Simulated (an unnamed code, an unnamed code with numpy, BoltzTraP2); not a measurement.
# Strain and the band edges of NaCrO2, part 2 of 2

Aim: how do the band edges of NaCrO2 move and split under small strains? The cell was relaxed beforehand at this level; its volume lies 3.4 % under that of the starting entry.

unnamed code; DFT LDA+U, scalar-relativistic, plane waves, PAW.

So far. Step 5 (Strained cell: uniform, -0.5 %): The pressure is 2.28 GPa.

### Step 8. Strained cell: along z, +0.5 % (continued)

From the run's Fermi level; bands 1 to 35 are filled; both spin channels merged, filled and empty levels each in order. Levels at the listed points:

| k1 | k2 | k3 | band 33 (eV) | band 34 (eV) | band 35 (eV) | band 36 (eV) | band 37 (eV) | band 38 (eV) |
| --- | --- | --- | --- | --- | --- | --- | --- | --- |
| -0.249 | -0.249 | 0.4928 | -2.694 | -2.052 | -1.466 | 1.327 | 2.156 | 2.3 |
| -0.249 | 0.4928 | -0.249 | -2.694 | -2.052 | -1.466 | 1.327 | 2.156 | 2.3 |
| 0.4928 | -0.249 | -0.249 | -2.694 | -2.052 | -1.466 | 1.327 | 2.156 | 2.3 |
| 0 | 0.5 | 0.5 | -2.917 | -2.588 | -2.005 | 1.755 | 2.168 | 2.4 |
| 0.5 | 0 | 0.5 | -2.917 | -2.588 | -2.005 | 1.755 | 2.168 | 2.4 |
| 0.5 | 0.5 | 0 | -2.917 | -2.588 | -2.005 | 1.755 | 2.168 | 2.4 |
| 0 | -0.2327 | 0.2327 | -2.51 | -2.327 | -1.543 | 1.772 | 2.12 | 2.729 |
| -0.2327 | 0 | 0.2327 | -2.51 | -2.327 | -1.543 | 1.772 | 2.12 | 2.729 |
| -0.2327 | 0.2327 | 0 | -2.51 | -2.327 | -1.543 | 1.772 | 2.12 | 2.729 |
| -0.3896 | -0.3896 | 0.4502 | -2.713 | -2.182 | -1.348 | 1.665 | 2.33 | 2.353 |
| -0.3896 | 0.4502 | -0.3896 | -2.713 | -2.182 | -1.348 | 1.665 | 2.33 | 2.353 |
| 0.4502 | -0.3896 | -0.3896 | -2.713 | -2.182 | -1.348 | 1.665 | 2.33 | 2.353 |

### Step 9. Strained cell: along z, -0.5 %

input.yaml

```yaml
crystal:
  lattice:
    - [1.4816443606, 0.8554277705, 5.146627114]
    - [-1.4816443606, 0.8554277705, 5.146627114]
    - [0.0, -1.7108555409, 5.146627114]
  atoms:
    - { symbol: Na, position: [0.5, 0.5, 0.5] }
    - { symbol: Cr, position: [1.0, 0.0, 0.0], spin: 2.72 }
    - { symbol: O, position: [0.267187893, 0.267187893, 0.267187893] }
    - { symbol: O, position: [0.732812107, 0.732812107, 0.732812107] }
kpoints:
  mp_grid: { grid: [9, 9, 9] }
hamiltonian:
  xc: lda
  hubbard: { sites: [{ species: Cr, l: d, u_eff: 3.7 }] }
scf:
  occupations: { method: gaussian, width: 0.01 }
  n_extra_bands: 7
output:
  forces: true
  stress: true
  eigenvalues: true
  populations: true
  eigenstates:
    kpoints:
      - [-0.248971705, -0.248971705, 0.49278419]
      - [-0.248971705, 0.49278419, -0.248971705]
      - [0.49278419, -0.248971705, -0.248971705]
      - [0.0, 0.5, 0.5]
      - [0.5, 0.0, 0.5]
      - [0.5, 0.5, 0.0]
      - [0.0, -0.23271032, 0.23271032]
      - [-0.23271032, 0.0, 0.23271032]
      - [-0.23271032, 0.23271032, 0.0]
      - [-0.389614685, -0.389614685, 0.450168734]
      - [-0.389614685, 0.450168734, -0.389614685]
      - [0.450168734, -0.389614685, -0.389614685]
  write_potential: true
  volumetric_format: npy
magnetization:
  spin_polarized: true
relax:
  adjacent_minimum: "off"
  f_tol: 0.002
  max_steps: 30
```

Launch:

```bash
> dft run input.yaml --threads 2 --pin off --max-ram 5120MiB --backend cpu --events-out ev --progress --plain --runs-dir out
```

Run time: 11 s. Hardware: 2 threads of AMD EPYC 9B45 (Zen 5), shared host; peak memory 0.56 GiB; 20 s of CPU time.

From the run's Fermi level; bands 1 to 35 are filled; both spin channels merged, filled and empty levels each in order. Levels at the listed points:

| k1 | k2 | k3 | band 33 (eV) | band 34 (eV) | band 35 (eV) | band 36 (eV) | band 37 (eV) | band 38 (eV) |
| --- | --- | --- | --- | --- | --- | --- | --- | --- |
| -0.249 | -0.249 | 0.4928 | -2.704 | -2.078 | -1.477 | 1.333 | 2.134 | 2.296 |
| -0.249 | 0.4928 | -0.249 | -2.704 | -2.078 | -1.477 | 1.333 | 2.134 | 2.296 |
| 0.4928 | -0.249 | -0.249 | -2.704 | -2.078 | -1.477 | 1.333 | 2.134 | 2.296 |
| 0 | 0.5 | 0.5 | -2.937 | -2.611 | -2.03 | 1.731 | 2.161 | 2.396 |
| 0.5 | 0 | 0.5 | -2.937 | -2.611 | -2.03 | 1.731 | 2.161 | 2.396 |
| 0.5 | 0.5 | 0 | -2.937 | -2.611 | -2.03 | 1.731 | 2.161 | 2.396 |
| 0 | -0.2327 | 0.2327 | -2.524 | -2.354 | -1.555 | 1.769 | 2.115 | 2.708 |
| -0.2327 | 0 | 0.2327 | -2.524 | -2.354 | -1.555 | 1.769 | 2.115 | 2.708 |
| -0.2327 | 0.2327 | 0 | -2.524 | -2.354 | -1.555 | 1.769 | 2.115 | 2.708 |
| -0.3896 | -0.3896 | 0.4502 | -2.74 | -2.213 | -1.356 | 1.675 | 2.305 | 2.353 |
| -0.3896 | 0.4502 | -0.3896 | -2.74 | -2.213 | -1.356 | 1.675 | 2.305 | 2.353 |
| 0.4502 | -0.3896 | -0.3896 | -2.74 | -2.213 | -1.356 | 1.675 | 2.305 | 2.353 |

### Step 10. Deformation potentials

Levels of different cells share no zero. Differences between bands need none; single edges are taken against no reference.

This step: DFT LDA+U, scalar-relativistic, plane waves, PAW (unnamed code with numpy post-processing).

This step gave:

```yaml
modulus_for_uniform_scaling_voigt: 146.9 GPa
longitudinal_constants: 329.4, 329.4, 222.7 GPa, along x, y and z of the run's Cartesian frame, ions relaxed
volume_deformation_potential_of_the_gap: -2.446 eV, dE_gap/dlnV
```

Central differences at +-0.005; hydro per unit volume strain; mean over a degenerate set; potential at the nuclei: smooth potential under a Gaussian of 0.2 Å, mean over atoms; neither reference gives absolute potentials. Deformation, by row:

| strain | band | point | kx (Å⁻¹) | ky (Å⁻¹) | kz (Å⁻¹) | dE/d(strain), from the electrostatic potential at the nuclei (eV) | the same from the deepest semicore band (eV) | lowest branch less the mean (eV) | highest branch less the mean (eV) |
| --- | --- | --- | --- | --- | --- | --- | --- | --- | --- |
| hydro | conduction | (0.25,0.25,0.51) | 0 | 0.632 | -0.407 | - | - | - | - |
| hydro | conduction | F | 1.06 | 0.612 | -0.405 | - | - | - | - |
| hydro | conduction | Γ-S_0 0.68 | 0.493 | -0.855 | 0 | - | - | - | - |
| hydro | valence | (0.39,0.39,0.55) | 0 | 0.392 | -0.538 | - | - | - | - |
| xx | conduction | (0.25,0.25,0.51) | 0 | 0.632 | -0.407 | - | - | - | - |
| xx | conduction | F | 1.06 | 0.612 | -0.405 | - | - | - | - |
| xx | conduction | Γ-S_0 0.68 | 0.493 | -0.855 | 0 | - | - | - | - |
| xx | valence | (0.39,0.39,0.55) | 0 | 0.392 | -0.538 | - | - | - | - |
| zz | conduction | (0.25,0.25,0.51) | 0 | 0.632 | -0.407 | - | - | - | - |
| zz | conduction | F | 1.06 | 0.612 | -0.405 | - | - | - | - |
| zz | conduction | Γ-S_0 0.68 | 0.493 | -0.855 | 0 | - | - | - | - |
| zz | valence | (0.39,0.39,0.55) | 0 | 0.392 | -0.538 | - | - | - | - |

One per cent more volume, by uniform scaling, moves the gap of 2.68 eV by -24 meV.

### Step 11. Outcome

| Quantity | Value |
| --- | --- |
| modulus for uniform scaling (Voigt) | 146.9 GPa |
| longitudinal constants | 329.4, 329.4, 222.7 GPa, along x, y and z of the run's Cartesian frame, ions relaxed |
| volume deformation potential of the gap | -2.446 eV, dE_gap/dlnV |

The gap changes by -2.45 eV per unit of uniform volume strain; no pressure coefficient is given, since the simple scheme used here fails for monoclinic and triclinic cells, for very soft cells and where levels near the edge can cross. Uniform shrinking of the cell opens the gap. Differences between bands need no reference. Shifts of a single edge depend on the reference, and the one used here is not absolute. The cell carries a net moment that comes from the starting order; the ground state may order otherwise, with other bands. Heavy hole masses rest on level differences of a few meV, which the changing plane-wave count disturbs at this cutoff; they can be off by a quarter. With a net moment the two band edges can belong to opposite spins, so this gap need not be an optical one.

[Launcher and loader lines and one remark on files are left out of these logs.]

[Logs are printed without paths, hosts, clocks, repeated set-up lines and the standing remarks that a program may print on its own settings, such as how far it seeks lower states.]

[Hosts, paths, dates, database ids (printed as entryN), source tags and the programs' standing remarks are cut or masked in the printed files.]
